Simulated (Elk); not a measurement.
# Fe3Ge: orders under strain along c

How does strain along c change the magnetic state of Fe3Ge?

Program: Elk 11.2.3 (patched build). Level of theory: PBE; all-electron APW+lo, Dirac cores, scalar-relativistic bands. Results are calculated unless marked as measured.

## Step 1: Starting point

The structure is cubic, space group Fm-3m (No. 225). Conventional cell: a = 5.751 Å, b = 5.751 Å, c = 5.751 Å, α = 90.00°, β = 90.00°, γ = 90.00°. Nearest to Fe lie 8 Fe at 2.49 Å. Nearest to Fe lie 4 Ge at 2.49 Å and 4 Fe at 2.49 Å. Nearest to Ge lie 8 Fe at 2.49 Å. Farther neighbours are not listed.

Coordinates:

```cif
data_structure
_symmetry_space_group_name_H-M 'P 1'
_symmetry_Int_Tables_number 1
_cell_length_a 4.0667
_cell_length_b 4.0667
_cell_length_c 4.0667
_cell_angle_alpha 60.000
_cell_angle_beta 60.000
_cell_angle_gamma 60.000
_cell_volume 47.56
loop_
_atom_site_label
_atom_site_type_symbol
_atom_site_fract_x
_atom_site_fract_y
_atom_site_fract_z
_atom_site_occupancy
Fe1 Fe 0.50000 0.50000 0.50000 1
Fe2 Fe 0.25000 0.25000 0.25000 1
Fe3 Fe 0.75000 0.75000 0.75000 1
Ge4 Ge 0.00000 0.00000 0.00000 1
```

The cell comes from a database of computed structures and need not be the stable phase.

## Step 2: Factor 0.94, start ferro +++

The series opens at one end, with each start in turn.

Lengths along c scale by the factor. Atoms keep their fractional places. The sphere radii are fixed at values that fit the tightest cell, so that all points share one basis rule.

The last three numbers of an atom's line are a seed field in its sphere. It points against the wanted moment and shrinks by the factor reducebf each loop.

Input file elk.in:

```
! muffin-tin radii typed in the species files (bohr): Ge 2.2719, Fe 2.2719
tasks
  0

xctype
  20

rgkmax
  7.0

nempty
  12

swidth
  0.003

reducebf
  0.5

epsengy
  1e-05

maxscl
  100

lmaxi
  2

spinpol
  .true.

sppath
  './'

avec
  0.00000000000 5.43406891048 5.10802477585
  5.43406891048 0.00000000000 5.10802477585
  5.43406891048 5.43406891048 0.00000000000

atoms
  2
  'Fe.in'
  3
  0.5000000000 0.5000000000 0.5000000000   0.000000 0.000000 -0.140000
  0.2500000000 0.2500000000 0.2500000000   0.000000 0.000000 -0.140000
  0.7500000000 0.7500000000 0.7500000000   0.000000 0.000000 -0.140000
  'Ge.in'
  1
  0.0000000000 0.0000000000 0.0000000000   0.000000 0.000000 0.000000

ngridk
  8 8 8
```

Started as:

```bash
OMP_NUM_THREADS=4 elk
```

Numbers of over 12 decimals in the logs are rounded to 6 here.

What it wrote:

```text
Warning(gndstate): core states of species 2 leak from the muffin-tin :   0.7076190840E-03

--- INFO.OUT ---
┌─────────────────────────┐
│ Elk code version 11.2.3 │
└─────────────────────────┘

All units are atomic (Hartree, Bohr, etc.)

┌─────────────────────────────────────────────────┐
│ Ground-state run starting from atomic densities │
└─────────────────────────────────────────────────┘

Lattice vectors :
   0.000000000       5.434068910       5.108024776
   5.434068910       0.000000000       5.108024776
   5.434068910       5.434068910       0.000000000

Species : 1 (Fe)
 parameters loaded from : Fe.in
 name : iron
 nuclear charge    :   -26.00000000
 electronic charge :    26.00000000
 atomic mass :    101799.2075
 muffin-tin radius :    2.271900000
 number of radial points in muffin-tin :    993
 inner part over the whole radius :   0.9901220452E-02
 number on inner part of muffin-tin    :    699
 approximate nuclear radius :   0.7160107270E-04
 number of mesh points to nuclear radius :    333
 atomic positions (lattice), magnetic fields (Cartesian) :
  1 :   0.50000000  0.50000000  0.50000000    0.00000000  0.00000000 -0.14000000
  2 :   0.25000000  0.25000000  0.25000000    0.00000000  0.00000000 -0.14000000
  3 :  -0.25000000 -0.25000000 -0.25000000    0.00000000  0.00000000 -0.14000000

Species : 2 (Ge)
 parameters loaded from : Ge.in
 name : germanium
 nuclear charge    :   -32.00000000
 electronic charge :    32.00000000
 atomic mass :    132414.6196
 muffin-tin radius :    2.271900000
 number of radial points in muffin-tin :    993
 inner part over the whole radius :   0.9909494111E-02
 number on inner part of muffin-tin    :    701
 approximate nuclear radius :   0.7637961215E-04
 number of mesh points to nuclear radius :    341
 atomic positions (lattice), magnetic fields (Cartesian) :
  1 :   0.00000000  0.00000000  0.00000000    0.00000000  0.00000000  0.00000000

Total number of atoms per unit cell :    4
Total muffin-tin volume :    196.4790435
 ratio of muffin-tin to unit cell volume :   0.6513028244

Spin treatment :
 spin-polarised
 global magnetic field (Cartesian) :    0.000000000       0.000000000       0.000000000
 collinear magnetisation in z-direction

Number of Bravais lattice symmetries :   16
Number of crystal symmetries         :   16
Crystal has inversion symmetry
Real symmetric eigensolver will be used

k-point grid :      8     8     8
k-point offset :    0.000000000       0.000000000       0.000000000
k-point set is reduced with full crystal symmetry group
Total number of k-points :       59

Muffin-tin radius times maximum |G+k| :    7.000000000
 using average radius
Maximum |G+k| for APW functions       :    3.081121528
Maximum (1/2)|G+k|²                   :    4.746654936
Maximum |G| for potential and density :    12.00000000
Constant for pseudocharge density :    7
 order of it for each species :   14  14
 order of it for pair densities of each species (exact exchange by exxq0 0: 14) :   10  10
Radial integration step length :    1

G-vector grid sizes :     30    30    30
Number of G-vectors :     8815

Maximum angular momentum used for
 APW functions            :    8
 outer part of muffin-tin :    6
 inner part of muffin-tin :    2

Number of empty states         :     48
Total number of valence states :    160
Total number of core states    :     48

Third-order local-orbitals added for an l without core states : T
Total number of local-orbitals :     89

Exchange-correlation functional :     20     0     0
 Perdew-Burke-Ernzerhof, Phys. Rev. Lett. 77, 3865 (1996)
 gradient requirement :    1
 generalised gradient approximation (GGA)

Smearing type :    3
 Fermi-Dirac
Smearing width :   0.3000000000E-02
Effective electronic temperature (K) :    947.3250744

Mixing type :    3
 Broyden mixing, J. Phys. A: Math. Gen. 17, L317 (1984)

Kohn-Sham potential initialised from atomic data

┌──────────────────────────────┐
│ Self-consistent loop started │
└──────────────────────────────┘

┌─────────────────┐
│ Loop number : 1 │
└─────────────────┘

Energies :
 Fermi                       :     0.271285
 sum of occupied eigenvalues :     -3416.7834295037
 electron kinetic            :      6010.9206306568
 core electron kinetic       :      5435.4261233700
 Coulomb                     :     -11681.361518862
 Coulomb potential           :     -9099.0230692454
 nuclear-nuclear             :     -1038.6183310504
 electron-nuclear            :     -12225.619336359
 Hartree                     :      1582.8761485469
 Madelung                    :     -7131.8499842392
 xc potential                :     -328.33385205972
 xc effective B-field        :    -0.308445
 external B-field            :      0.000000
 exchange                    :     -242.44828460788
 correlation                 :     -5.244818
 electron entropic           :    -0.24800758097292E-02
 total energy                :     -5918.1364710170
 (external B-field energy excluded from total)

Density of states at Fermi energy :    84.93363259
 (states/Hartree/unit cell)

Estimated indirect band gap :   0.9822442940E-04
 from k-point 45 to k-point 24
Estimated direct band gap   :   0.1522679351E-02
 at k-point 24

Charges :
 core                        :    48.00000000
 valence                     :    62.00000000
 interstitial                :    4.655750736
 muffin-tins (core leakage)
  species : 1 (Fe)
   atom 1                    :    24.90734813     ( -0.2226543963E-06)
   atom 2                    :    25.09212818     ( -0.2226543643E-06)
   atom 3                    :    25.09212818     ( -0.2226543643E-06)
  species : 2 (Ge)
   atom 1                    :    30.25264477     (  0.7606627962E-03)
 total in muffin-tins        :    105.3442493
 total calculated charge     :    109.9984062
 total charge                :    110.0000000
 error                       :   0.1593798161E-02

Moments :
 interstitial                :  -0.9096564276E-01
 muffin-tins
  species : 1 (Fe)
   atom 1                    :    2.462500747
   atom 2                    :    2.073487442
   atom 3                    :    2.073487442
  species : 2 (Ge)
   atom 1                    :  -0.7635773174E-01
 total in muffin-tins        :    6.533117898
 total moment                :    6.442152255

[... earlier loops left out ...]

┌──────────────────┐
│ Loop number : 25 │
└──────────────────┘

Energies :
 Fermi                       :     0.394062
 sum of occupied eigenvalues :     -3405.8989722485
 electron kinetic            :      6014.0074384902
 core electron kinetic       :      5435.4625802499
 Coulomb                     :     -11683.686259118
 Coulomb potential           :     -9097.9921369794
 nuclear-nuclear             :     -1038.6183310504
 electron-nuclear            :     -12231.237784458
 Hartree                     :      1586.1698563906
 Madelung                    :     -7134.6901906280
 xc potential                :     -321.68391756321
 xc effective B-field        :    -0.230356
 external B-field            :      0.000000
 exchange                    :     -242.57443932450
 correlation                 :     -5.247525
 electron entropic           :    -0.26231300356074E-02
 total energy                :     -5917.5034081240
 (external B-field energy excluded from total)

Density of states at Fermi energy :    87.03222913
 (states/Hartree/unit cell)

Estimated indirect band gap :   0.7505855311E-03
 from k-point 28 to k-point 17
Estimated direct band gap   :   0.1899611978E-02
 at k-point 28

Charges :
 core                        :    48.00000000
 valence                     :    62.00000000
 interstitial                :    4.579194305
 muffin-tins (core leakage)
  species : 1 (Fe)
   atom 1                    :    24.90487912     ( -0.2226543199E-06)
   atom 2                    :    25.02348430     ( -0.2226545472E-06)
   atom 3                    :    25.02348430     ( -0.2226545472E-06)
  species : 2 (Ge)
   atom 1                    :    30.46895798     (  0.7076190840E-03)
 total in muffin-tins        :    105.4208057
 total calculated charge     :    109.9984682
 total charge                :    110.0000000
 error                       :   0.1531793973E-02

Moments :
 interstitial                :  -0.8161766343E-01
 muffin-tins
  species : 1 (Fe)
   atom 1                    :    2.500553985
   atom 2                    :    1.459411306
   atom 3                    :    1.459411306
  species : 2 (Ge)
   atom 1                    :  -0.5835911748E-01
 total in muffin-tins        :    5.361017480
 total moment                :    5.279399817

┌──────────────────────────────┐
│ Self-consistent loop stopped │
└──────────────────────────────┘

Warning : core states of species 2 leak from the muffin-tin :   0.7076190840E-03

Wrote STATE.OUT
```

The job ended after 5 min (4 threads of Arm Neoverse V1, shared host; peak memory 0.45 GiB; 19 min of CPU time).

Spin moment in the muffin-tin sphere by atom:

| atom | spin moment in the muffin-tin sphere (μB) |
| --- | --- |
| Fe1 | 2.50 |
| Fe2 | 1.46 |
| Fe3 | 1.46 |
| Ge4 | -0.06 |

This step gave:

| Item | Value |
| --- | --- |
| density of states at the Fermi level | 3.198 states/eV/cell |
| moment between the spheres | -0.08162 μB |
| magnetization | 5.279 μB |
| final state | ferromagnetic |

After 25 cycles the largest moment stands at 2.50 μB.

## Step 3: Factor 0.94, start ferri ++-

Changes to elk.in since step 2:

```diff
@@ -45,3 +45,3 @@
   0.2500000000 0.2500000000 0.2500000000   0.000000 0.000000 -0.140000
-  0.7500000000 0.7500000000 0.7500000000   0.000000 0.000000 -0.140000
+  0.7500000000 0.7500000000 0.7500000000   0.000000 0.000000 0.140000
   'Ge.in'
```

Started as:

```bash
OMP_NUM_THREADS=4 elk
```

What it wrote:

```text
┌─────────────────────────┐
│ Elk code version 11.2.3 │
└─────────────────────────┘

All units are atomic (Hartree, Bohr, etc.)

┌─────────────────────────────────────────────────┐
│ Ground-state run starting from atomic densities │
└─────────────────────────────────────────────────┘

Lattice vectors :
   0.000000000       5.434068910       5.108024776
   5.434068910       0.000000000       5.108024776
   5.434068910       5.434068910       0.000000000

Species : 1 (Fe)
 muffin-tin radius :    2.271900000
[...]
Exchange-correlation functional :     20     0     0
 Perdew-Burke-Ernzerhof, Phys. Rev. Lett. 77, 3865 (1996)
 gradient requirement :    1
 generalised gradient approximation (GGA)

Smearing type :    3
 Fermi-Dirac
Smearing width :   0.3000000000E-02
Effective electronic temperature (K) :    947.3250744

Mixing type :    3
 Broyden mixing, J. Phys. A: Math. Gen. 17, L317 (1984)

Kohn-Sham potential initialised from atomic data

┌──────────────────────────────┐
│ Self-consistent loop started │
└──────────────────────────────┘

[... earlier loops left out ...]

┌──────────────────┐
│ Loop number : 28 │
└──────────────────┘

[key lines of the parts left out:]
total energy                :     -5917.4912145761
```

The job ended after 7.6 min (4 threads; peak memory 0.47 GiB).

The run was cut off at its time limit.

The energy still jumps by eV from cycle to cycle: the cycles are not settling, and other mixing or another start is needed.

After 27 loops the RMS change of the potential stands at 2e-03 Ha, and it does not fall steadily.

## Step 4: Factor 0.94, start no spin polarisation

Input file elk.in:

```
! muffin-tin radii typed in the species files (bohr): Ge 2.2719, Fe 2.2719
tasks
  0

xctype
  20

rgkmax
  7.0

nempty
  12

swidth
  0.003

epsengy
  1e-05

maxscl
  100

lmaxi
  2

sppath
  './'

avec
  0.00000000000 5.43406891048 5.10802477585
  5.43406891048 0.00000000000 5.10802477585
  5.43406891048 5.43406891048 0.00000000000

atoms
  2
  'Fe.in'
  3
  0.5000000000 0.5000000000 0.5000000000   0.000000 0.000000 0.000000
  0.2500000000 0.2500000000 0.2500000000   0.000000 0.000000 0.000000
  0.7500000000 0.7500000000 0.7500000000   0.000000 0.000000 0.000000
  'Ge.in'
  1
  0.0000000000 0.0000000000 0.0000000000   0.000000 0.000000 0.000000

ngridk
  8 8 8
```

Started as:

```bash
OMP_NUM_THREADS=4 elk
```

What it wrote:

```text
Warning(gndstate): core states of species 2 leak from the muffin-tin :   0.7066162644E-03

--- INFO.OUT ---
┌─────────────────────────┐
│ Elk code version 11.2.3 │
└─────────────────────────┘

All units are atomic (Hartree, Bohr, etc.)

┌─────────────────────────────────────────────────┐
│ Ground-state run starting from atomic densities │
└─────────────────────────────────────────────────┘

Lattice vectors :
   0.000000000       5.434068910       5.108024776
   5.434068910       0.000000000       5.108024776
[...]
atom 2                    :    25.00521351     ( -0.2226543199E-06)
   atom 3                    :    25.00521351     ( -0.2226543199E-06)
  species : 2 (Ge)
   atom 1                    :    30.45308720     (  0.7066162644E-03)
 total in muffin-tins        :    105.4196814
 total calculated charge     :    109.9985462
 total charge                :    110.0000000
 error                       :   0.1453779139E-02

┌──────────────────────────────┐
│ Self-consistent loop stopped │
└──────────────────────────────┘

Warning : core states of species 2 leak from the muffin-tin :   0.7066162644E-03

Wrote STATE.OUT

[key lines of the parts left out:]
total energy                :     -5917.4696705362
```

Run time: 24 s. Hardware: 4 threads; peak memory 0.13 GiB.

Read from the output:

```yaml
density_of_states_at_the_fermi_level: 10.36 states/eV/cell
final_state: non-magnetic (no spin polarisation)
```

It lies 306 meV a seeded atom over the parallel start.

## Step 5: Factor 1.06, start ferro +++

The other end of the series.

Input file elk.in:

```
! muffin-tin radii typed in the species files (bohr): Ge 2.2719, Fe 2.2719
tasks
  0

xctype
  20

rgkmax
  7.0

nempty
  12

swidth
  0.003

reducebf
  0.5

epsengy
  1e-05

maxscl
  100

lmaxi
  2

spinpol
  .true.

sppath
  './'

avec
  0.00000000000 5.43406891048 5.76011304510
  5.43406891048 0.00000000000 5.76011304510
  5.43406891048 5.43406891048 0.00000000000

atoms
  2
  'Fe.in'
  3
  0.5000000000 0.5000000000 0.5000000000   0.000000 0.000000 -0.140000
  0.2500000000 0.2500000000 0.2500000000   0.000000 0.000000 -0.140000
  0.7500000000 0.7500000000 0.7500000000   0.000000 0.000000 -0.140000
  'Ge.in'
  1
  0.0000000000 0.0000000000 0.0000000000   0.000000 0.000000 0.000000

ngridk
  8 8 8
```

Started as:

```bash
OMP_NUM_THREADS=4 elk
```

What it wrote:

```text
Warning(gndstate): core states of species 2 leak from the muffin-tin :   0.6933582829E-03

--- INFO.OUT ---
┌─────────────────────────┐
│ Elk code version 11.2.3 │
└─────────────────────────┘

All units are atomic (Hartree, Bohr, etc.)

┌─────────────────────────────────────────────────┐
│ Ground-state run starting from atomic densities │
└─────────────────────────────────────────────────┘

Lattice vectors :
   0.000000000       5.434068910       5.760113045
   5.434068910       0.000000000       5.760113045
[...]
error                       :   0.1164320561E-02

Moments :
 interstitial                :  -0.1074665707
 muffin-tins
  species : 1 (Fe)
   atom 1                    :    2.585072991
   atom 2                    :    1.955946003
   atom 3                    :    1.955946003
  species : 2 (Ge)
   atom 1                    :  -0.7385270869E-01
 total in muffin-tins        :    6.423112289
 total moment                :    6.315645719

┌──────────────────────────────┐
│ Self-consistent loop stopped │
└──────────────────────────────┘

Warning : core states of species 2 leak from the muffin-tin :   0.6933582829E-03

Wrote STATE.OUT

[key lines of the parts left out:]
total energy                :     -5917.5005683142
```

Elapsed: 5 min, on 4 threads; peak memory 0.45 GiB.

Numbers from this step:

- density of states at the Fermi level: 3.723 states/eV/cell
- moment between the spheres: -0.1075 μB
- magnetization: 6.316 μB
- final state: ferromagnetic
- largest moment: 2.585 μB

After 26 cycles the largest moment stands at 2.59 μB.

(Part 1 of 2 ends here.)

[Logs and program files are shortened in this print: banners, set-up blocks, solver, clock and traceback lines can be left out without a mark of their own.]

[Logs are printed without paths, hosts, clocks, repeated set-up lines and the standing remarks that a program may print on its own settings, such as how far it seeks lower states.]

[Hosts, paths, dates, database ids (printed as entryN), source tags and the programs' standing remarks are cut or masked in the printed files.]

[Where a cell is said to come from a database of computed structures, the database is the Materials Project.]
